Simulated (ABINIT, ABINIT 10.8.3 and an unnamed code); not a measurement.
# CsHgF3 (Pm-3m): one GW calculation in two programs

Wanted: a cross-check of GW on CsHgF3 (Pm-3m) between programs and kinds of potentials.

Method: LDA and many-body steps on it, plane waves, in ABINIT 10.8.3 and the unnamed code.

## 1. The starting structure

It takes space group Pm-3m (No. 221, cubic). The conventional cell has a = 4.570 Å, b = 4.570 Å, c = 4.570 Å, α = 90.00°, β = 90.00°, γ = 90.00°. Nearest to Cs lie 12 F at 3.23 Å. Nearest to Hg lie 6 F at 2.29 Å. Nearest to F lie 2 Hg at 2.29 Å and 4 Cs at 3.23 Å. Farther neighbours and most contacts between anions are not listed.

The cell and positions come from the Crystallography Open Database and are kept as given unless a step says otherwise. Spin-orbit coupling is left out unless a step names it.

## 2. Empty states on the mesh, 2×2×2 mesh, 198 bands

This step: ABINIT 10.8.3; DFT, LDA, plane waves, norm-conserving pseudopotentials.

The sums over transitions need many empty states on a uniform mesh; this step solves for them.

File run.abi:

```
acell 3*1.0 Angstrom
rprim 
  4.570000000000 0.000000000000 0.000000000000
  0.000000000000 4.570000000000 0.000000000000
  0.000000000000 0.000000000000 4.570000000000
ntypat 3
znucl 55 80 9
natom 5
typat 1 2 3 3 3
xred 
  0.000000000000 0.000000000000 0.000000000000
  0.500000000000 0.500000000000 0.500000000000
  0.000000000000 0.500000000000 0.500000000000
  0.500000000000 0.000000000000 0.500000000000
  0.500000000000 0.500000000000 0.000000000000
pp_dirpath "pseudos"
pseudos "Cs.upf, Hg.upf, F.upf"
ecut 36
ngkpt 2 2 2
nshiftk 1
shiftk 0 0 0
kptopt 1
chksymbreak 0
iscf -2
irdden 1
istwfk *1
nband 198
nbdbuf 18
tolwfr 1e-09
nstep 60
prtvol 0
indata_prefix "in"
outdata_prefix "out"
tmpdata_prefix "tmp"
```

Run with:

```sh
$ OMP_NUM_THREADS=1 mpirun -n 4 abinit run.abi > log
```

Numbers of over 12 decimals in the logs are rounded to 6 here.

What it wrote:

```text
.Version 10.8.3 of ABINIT. v10.8.2 released Aug 2026.

 Symmetries : space group Pm -3 m (#221); Bravais cP (primitive cubic)
[... echo of the input left out ...]
== DATASET  1 ==================================================================
-   mpi_nproc: 4, omp_nthreads: 1 (-1 if OMP is not activated)

--- !DatasetInfo
iteration_state: {dtset: 1, }
dimensions: {natom: 5, nkpt: 4, mband: 198, nsppol: 1, nspinor: 1, nspden: 1, mpw: 6704, }
cutoff_energies: {ecut:  36.0, pawecutdg:  -1.0, }
[...]
2.69730    2.69730    2.69897    2.69897    2.69897    2.71728    2.81623    2.81623
   2.81623    2.83585    2.83585    2.84245    2.84245    2.85040    2.86627    2.86659
   2.86659    2.86659    3.04349    3.04684    3.05521    3.06364
 prteigrs : prtvol=0 or 1, do not print more k-points.

== END DATASET(S) ==============================================================
================================================================================

 -outvars: echo values of variables after computation  --------
            nband         198
             nkpt           4
          spgroup         221
 [... the other variables as echoed above ...]

 Calculation completed.
```

Run time: 66 s. Hardware: 4 MPI ranks of Arm Neoverse V1, shared host; peak memory 0.44 GiB.

This step gave:

* gap: 0.4452 eV
* k of the valence top: 0.5, 0.5, 0
* k of the conduction bottom: 0, 0, 0
* least direct gap: 2.582 eV
* k points computed: 4
* lowest point of the top converged band, above the valence top: 70.9586 eV

On this mesh the gap is 0.445 eV.

The density comes from a self-consistent run that is not shown.

## 3. Screening, 2×2×2 mesh, 88 bands, screening to 114.3 eV

The RPA dielectric matrix is built and inverted for each q.

This step: RPA screening on LDA, plane waves, norm-conserving pseudopotentials.

run.abi: that of step 2 with these lines changed.

```diff
@@ -23,10 +23,11 @@
 chksymbreak 0
-iscf -2
-irdden 1
 istwfk *1
-nband 198
-nbdbuf 18
-tolwfr 1e-09
-nstep 60
-prtvol 0
+occopt 1
+irdwfk 1
+optdriver 3
+nband 88
+ecuteps 4.2
+inclvkb 2
+awtr 1
+symchi 1
 indata_prefix "in"
```

What it wrote:

```text
.Version 10.8.3 of ABINIT. v10.8.2 released Aug 2026.

 Symmetries : space group Pm -3 m (#221); Bravais cP (primitive cubic)
[... echo of the input left out ...]
== DATASET  1 ==================================================================
-   mpi_nproc: 4, omp_nthreads: 1 (-1 if OMP is not activated)

--- !DatasetInfo
iteration_state: {dtset: 1, }
dimensions: {natom: 5, nkpt: 4, mband: 88, nsppol: 1, nspinor: 1, nspden: 1, mpw: 6704, }
cutoff_energies: {ecut:  36.0, pawecutdg:  -1.0, }
electrons: {nelect:   5.00000000E+01, charge:   0.00000000E+00, occopt:   1.00000000E+00, tsmear:   1.00000000E-02, }

 SCREENING: Calculation of the susceptibility and dielectric matrices

 Based on a program developped by R.W. Godby, V. Olevano, G. Onida, and L. Reining.
 Incorporated in ABINIT by V. Olevano, G.-M. Rignanese, and M. Torrent.
.Using double precision arithmetic ; gwpc =  8

[... cell and pseudopotentials left out ...]
--------------------------------------------------------------------------------

 ==== K-mesh for the wavefunctions ====
 Number of points in the irreducible wedge :     4
[... list of points left out ...]
 Together with 48 symmetry operations and time-reversal symmetry
 yields     8 points in the full Brillouin Zone.

 ==== Q-mesh for the screening function ====
 Number of points in the irreducible wedge :     4
[... list of points left out ...]
 Together with 48 symmetry operations and time-reversal symmetry
 yields     8 points in the full Brillouin Zone.

 setmesh: FFT mesh size selected  =    32x   32x   32
          total number of points  =        32768

 vcoul_init : cutoff-mode = AUXILIARY_FUNCTION
 q-points for optical limit:   1
     1)      0.000010    0.000020    0.000030

- screening: taking advantage of time-reversal symmetry
- Maximum band index for partially occupied states nbvw = 25
- Remaining bands to be divided among processors   nbcw = 63
- Number of bands treated by each node ~15

 Number of electrons calculated from density =   50.0000; Expected =   50.0000
 average of density, n =  0.077629
 r_s =    1.4542
 omega_plasma =   26.8762 [eV]

 calculating chi0 at frequencies [eV] :
  1    0.000000E+00    0.000000E+00
  2    0.000000E+00    2.687621E+01

--------------------------------------------------------------------------------
  q-point number  1        q = ( 0.000000, 0.000000, 0.000000) [r.l.u.]
--------------------------------------------------------------------------------
[... chi0 elements left out ...]
 For q-point:  0.000010 0.000020 0.000030
  dielectric constant =   3.3567
  dielectric constant without local fields =   3.6031

  Average fulfillment of the sum rule on Im[epsilon] for q-point    1 :     38.82  [%]
[... wings left out ...]
  q-point number  2        q = ( 0.500000, 0.000000, 0.000000) [r.l.u.]
--------------------------------------------------------------------------------
[... chi0 elements left out ...]
  Average fulfillment of the sum rule on Im[epsilon] for q-point    2 :     48.31  [%]

 [... 2 further q-points ...]
```

The job ended after 16 s (4 MPI ranks; peak memory 0.99 GiB; 63 s of CPU time).

This step gave:

```
ε∞ with local fields, on this mesh, along the program's q direction : 3.357
the same without local fields                                       : 3.603
plasma frequency                                                    : 26.88 eV
plane waves in the screening matrix                                 : 251
```

Local fields lower ε∞ by 7 %. On a Γ-centred mesh this coarse the value itself is usually too large, while a short band sum pulls it down.

## 4. ABINIT, norm-conserving, Godby-Needs plasmon pole

The self-energy is evaluated for the states that the input lists, and the levels follow from it, in one-shot runs by the linearised quasiparticle equation.

This step: G0W0 on LDA, plane waves, norm-conserving pseudopotentials.

run.abi: that of step 3 with these lines changed.

```diff
@@ -26,8 +26,17 @@
 irdwfk 1
-optdriver 3
+optdriver 4
 nband 88
+gwcalctyp 0
+ecutsigx 36
+symsigma 1
+nkptgw 2
+kptgw 
+  0.5000000000 0.5000000000 0.0000000000
+  0.0000000000 0.0000000000 0.0000000000
+bdgw 
+  23 27
+  23 28
 ecuteps 4.2
-inclvkb 2
-awtr 1
-symchi 1
+irdscr 1
+ppmodel 1
 indata_prefix "in"
```

What it wrote:

```text
.Version 10.8.3 of ABINIT. v10.8.2 released Aug 2026.

 Symmetries : space group Pm -3 m (#221); Bravais cP (primitive cubic)
[... echo of the input left out ...]
== DATASET  1 ==================================================================
-   mpi_nproc: 4, omp_nthreads: 1 (-1 if OMP is not activated)

--- !DatasetInfo
iteration_state: {dtset: 1, }
dimensions: {natom: 5, nkpt: 4, mband: 88, nsppol: 1, nspinor: 1, nspden: 1, mpw: 6704, }
cutoff_energies: {ecut:  36.0, pawecutdg:  -1.0, }
electrons: {nelect:   5.00000000E+01, charge:   0.00000000E+00, occopt:   1.00000000E+00, tsmear:   1.00000000E-02, }

 SIGMA: Calculation of the GW corrections

 Based on a program developped by R.W. Godby, V. Olevano, G. Onida, and L. Reining.
 Incorporated in ABINIT by V. Olevano, G.-M. Rignanese, and M. Torrent.
.Using double precision arithmetic ; gwpc =  8

[... cell and pseudopotentials left out ...]
--------------------------------------------------------------------------------

 ==== K-mesh for the wavefunctions ====
 Number of points in the irreducible wedge :     4
[... list of points left out ...]
 Together with 48 symmetry operations and time-reversal symmetry
 yields     8 points in the full Brillouin Zone.

 ==== Q-mesh for screening function ====
 Number of points in the irreducible wedge :     4
[... list of points left out ...]
 Together with 48 symmetry operations and time-reversal symmetry
 yields     8 points in the full Brillouin Zone.

 vcoul_init : cutoff-mode = AUXILIARY_FUNCTION
 q-points for optical limit:   1
     1)      0.000010    0.000020    0.000030
 setmesh: FFT mesh size selected  =    48x   48x   48
          total number of points  =       110592

 Number of electrons calculated from density =   50.0000; Expected =   50.0000
 average of density, n =  0.077629
 r_s =    1.4542
 omega_plasma =   26.8762 [eV]

 === KS Band Gaps ===
  >>>> For spin  1
   Minimum direct gap =   2.5823 [eV], located at k-point      :   0.0000  0.0000  0.0000
   Fundamental gap    =   0.4452 [eV], Top of valence bands at :   0.5000  0.5000  0.5000
                                       Bottom of conduction at :   0.0000  0.0000  0.0000
 SIGMA fundamental parameters:
 PLASMON POLE MODEL  1
 number of plane-waves for SigmaX                 6667
 number of plane-waves for SigmaC and W            251
 number of plane-waves for wavefunctions          6667
 number of bands                                    88
 number of independent spin polarizations            1
 number of spinorial components                      1
 number of k-points in IBZ                           4
 number of q-points in IBZ                           4
 number of symmetry operations                      48
 number of k-points in BZ                            8
 number of q-points in BZ                            8
 number of frequencies for dSigma/dE                 9
 frequency step for dSigma/dE [eV]                0.25
 number of omega for Sigma on real axis              0
 max omega for Sigma on real axis  [eV]           0.00
 zcut for avoiding poles [eV]                     0.10

 EPSILON^-1 parameters (SCR file):
 dimension of the eps^-1 matrix on file            251
 dimension of the eps^-1 matrix used               251
 number of plane-waves for wavefunctions          6667
 number of bands                                    88
 number of q-points in IBZ                           4
 number of frequencies                               2
 number of real frequencies                          1
 number of imag frequencies                          1

 matrix elements of self-energy operator (all in [eV])

 Perturbative Calculation

--- !SelfEnergy_ee
iteration_state: {dtset: 1, }
kpoint     : [   0.500,    0.500,    0.000, ]
spin       : 1
KS_gap     :    4.095
QP_gap     :    6.295
Delta_QP_KS:    2.199
data: !SigmaeeData |
     Band     E0 <VxcDFT>   SigX SigC(E0)      Z dSigC/dE  Sig(E)    E-E0       E
       23   0.449 -22.195 -29.534   6.158   0.768  -0.302 -23.101  -0.906  -0.457
       24   0.449 -22.195 -29.534   6.158   0.768  -0.302 -23.101  -0.906  -0.457
       25   2.484 -24.708 -29.992   4.885   0.791  -0.264 -25.024  -0.316   2.168
       26   6.579 -18.573 -13.877  -2.363   0.808  -0.238 -16.689   1.883   8.463
       27  10.255 -10.770  -5.905  -2.911   0.854  -0.171  -9.101   1.669  11.925

--- !SelfEnergy_ee
iteration_state: {dtset: 1, }
kpoint     : [   0.000,    0.000,    0.000, ]
spin       : 1
KS_gap     :    2.582
QP_gap     :    5.122
Delta_QP_KS:    2.540
data: !SigmaeeData |
     Band     E0 <VxcDFT>   SigX SigC(E0)      Z dSigC/dE  Sig(E)    E-E0       E
       23   0.347 -21.417 -28.704   6.066   0.761  -0.314 -22.346  -0.929  -0.582
       24   0.347 -21.417 -28.704   6.066   0.761  -0.314 -22.346  -0.929  -0.582
       25   0.347 -21.417 -28.704   6.066   0.761  -0.314 -22.346  -0.929  -0.582
       26   2.929 -13.755  -9.034  -2.807   0.841  -0.188 -12.144   1.610   4.540
       27   8.932  -8.337  -3.578  -3.094   0.868  -0.152  -6.892   1.445  10.378
       28   8.932  -8.337  -3.578  -3.094   0.868  -0.152  -6.892   1.445  10.378

== END DATASET(S) ==============================================================
================================================================================

 -outvars: echo values of variables after computation  --------
           etotal      0.0000000000E+00
            nband          88
             nkpt           4
          spgroup         221
 [... the other variables as echoed above ...]

 Calculation completed.
```

Run time: 8.4 s. Hardware: 4 MPI ranks; peak memory 0.81 GiB; 33 s of CPU time.

This step gave:

```
G0W0 gap on the points computed              : 2.372 eV
starting gap on the mesh                     : 0.4452 eV
k of the valence top                         : 0.5, 0.5, 0
k of the conduction bottom                   : 0, 0, 0
Z at the valence top                         : 0.791
Z at the conduction bottom                   : 0.841
least direct G0W0 gap on the computed points : 5.122 eV
```

The gap on the mesh goes from 0.45 eV to 2.37 eV, a correction of +1.93 eV.

## 5. Screening, 2×2×2 mesh, 88 bands, screening to 114.3 eV

This step: RPA screening on LDA, plane waves, norm-conserving pseudopotentials.

run.abi: that of step 4 with these lines changed.

```diff
@@ -26,17 +26,14 @@
 irdwfk 1
-optdriver 4
+optdriver 3
 nband 88
-gwcalctyp 0
-ecutsigx 36
-symsigma 1
-nkptgw 2
-kptgw 
-  0.5000000000 0.5000000000 0.0000000000
-  0.0000000000 0.0000000000 0.0000000000
-bdgw 
-  23 27
-  23 28
 ecuteps 4.2
-irdscr 1
-ppmodel 1
+inclvkb 2
+awtr 1
+symchi 1
+gwcalctyp 2
+nfreqre 16
+freqremax 40 eV
+nfreqim 8
+spmeth 1
+nomegasf 120
 indata_prefix "in"
```

What it wrote:

```text
.Version 10.8.3 of ABINIT. v10.8.2 released Aug 2026.

 Symmetries : space group Pm -3 m (#221); Bravais cP (primitive cubic)
[... echo of the input left out ...]
== DATASET  1 ==================================================================
-   mpi_nproc: 4, omp_nthreads: 1 (-1 if OMP is not activated)

--- !DatasetInfo
iteration_state: {dtset: 1, }
dimensions: {natom: 5, nkpt: 4, mband: 88, nsppol: 1, nspinor: 1, nspden: 1, mpw: 6704, }
cutoff_energies: {ecut:  36.0, pawecutdg:  -1.0, }
electrons: {nelect:   5.00000000E+01, charge:   0.00000000E+00, occopt:   1.00000000E+00, tsmear:   1.00000000E-02, }

 SCREENING: Calculation of the susceptibility and dielectric matrices

 Based on a program developped by R.W. Godby, V. Olevano, G. Onida, and L. Reining.
 Incorporated in ABINIT by V. Olevano, G.-M. Rignanese, and M. Torrent.
.Using double precision arithmetic ; gwpc =  8

[... cell and pseudopotentials left out ...]
--------------------------------------------------------------------------------

 ==== K-mesh for the wavefunctions ====
 Number of points in the irreducible wedge :     4
[... list of points left out ...]
 Together with 48 symmetry operations and time-reversal symmetry
 yields     8 points in the full Brillouin Zone.

 ==== Q-mesh for the screening function ====
 Number of points in the irreducible wedge :     4
[... list of points left out ...]
 Together with 48 symmetry operations and time-reversal symmetry
 yields     8 points in the full Brillouin Zone.

 setmesh: FFT mesh size selected  =    32x   32x   32
          total number of points  =        32768

 vcoul_init : cutoff-mode = AUXILIARY_FUNCTION
 q-points for optical limit:   1
     1)      0.000010    0.000020    0.000030

- screening: taking advantage of time-reversal symmetry
- Maximum band index for partially occupied states nbvw = 25
- Remaining bands to be divided among processors   nbcw = 63
- Number of bands treated by each node ~15

 Number of electrons calculated from density =   50.0000; Expected =   50.0000
 average of density, n =  0.077629
 r_s =    1.4542
 omega_plasma =   26.8762 [eV]

 calculating chi0 at frequencies [eV] :
  1    0.000000E+00    0.000000E+00
  2    2.666667E+00    0.000000E+00
  3    5.333333E+00    0.000000E+00
[...]
23    0.000000E+00    6.844903E+01
 24    0.000000E+00    9.637697E+01

--------------------------------------------------------------------------------
  q-point number  1        q = ( 0.000000, 0.000000, 0.000000) [r.l.u.]
--------------------------------------------------------------------------------
[... chi0 elements left out ...]
  [... further frequencies ...]

 No. of calculated frequencies >  15, stop printing
 For q-point:  0.000010 0.000020 0.000030
  dielectric constant =   3.4117
  dielectric constant without local fields =   3.6596

  Average fulfillment of the sum rule on Im[epsilon] for q-point    1 :     38.82  [%]
[... wings left out ...]
  q-point number  2        q = ( 0.500000, 0.000000, 0.000000) [r.l.u.]
--------------------------------------------------------------------------------
[... chi0 elements left out ...]
  [... further frequencies ...]

 No. of calculated frequencies >  15, stop printing
  Average fulfillment of the sum rule on Im[epsilon] for q-point    2 :     48.33  [%]

 [... 2 further q-points ...]
```

Run time: 19 s. Hardware: 4 MPI ranks; peak memory 1.4 GiB.

This step gave:

| Item | Value |
| --- | --- |
| ε∞ with local fields, on this mesh, along the program's q direction | 3.412 |
| the same without local fields | 3.660 |
| plasma frequency | 26.88 eV |
| plane waves in the screening matrix | 251 |

(Part 1 of 3 ends here.)

[Paths, hosts, dates, memory and timing lines, banners, echoed tables and standing remarks are left out of the program output.]

[Logs are printed without paths, hosts, clocks, repeated set-up lines and the standing remarks that a program may print on its own settings, such as how far it seeks lower states.]

[Runs of the session that timed out or met a known fault of the program may be left out.]

[Hosts, paths, dates, database ids (printed as entryN), source tags and the programs' standing remarks are cut or masked in the printed files.]

[G0W0 gaps are taken among the corrected bands and points alone; a level outside them can change the order at an edge.]

[Where the unnamed code stands beside ABINIT at settings called matched, ABINIT's density can come from a denser mesh and the files from another edition; pairs whose starting gaps differed by over 0.03 eV were left out, so agreement reads better than it is.]
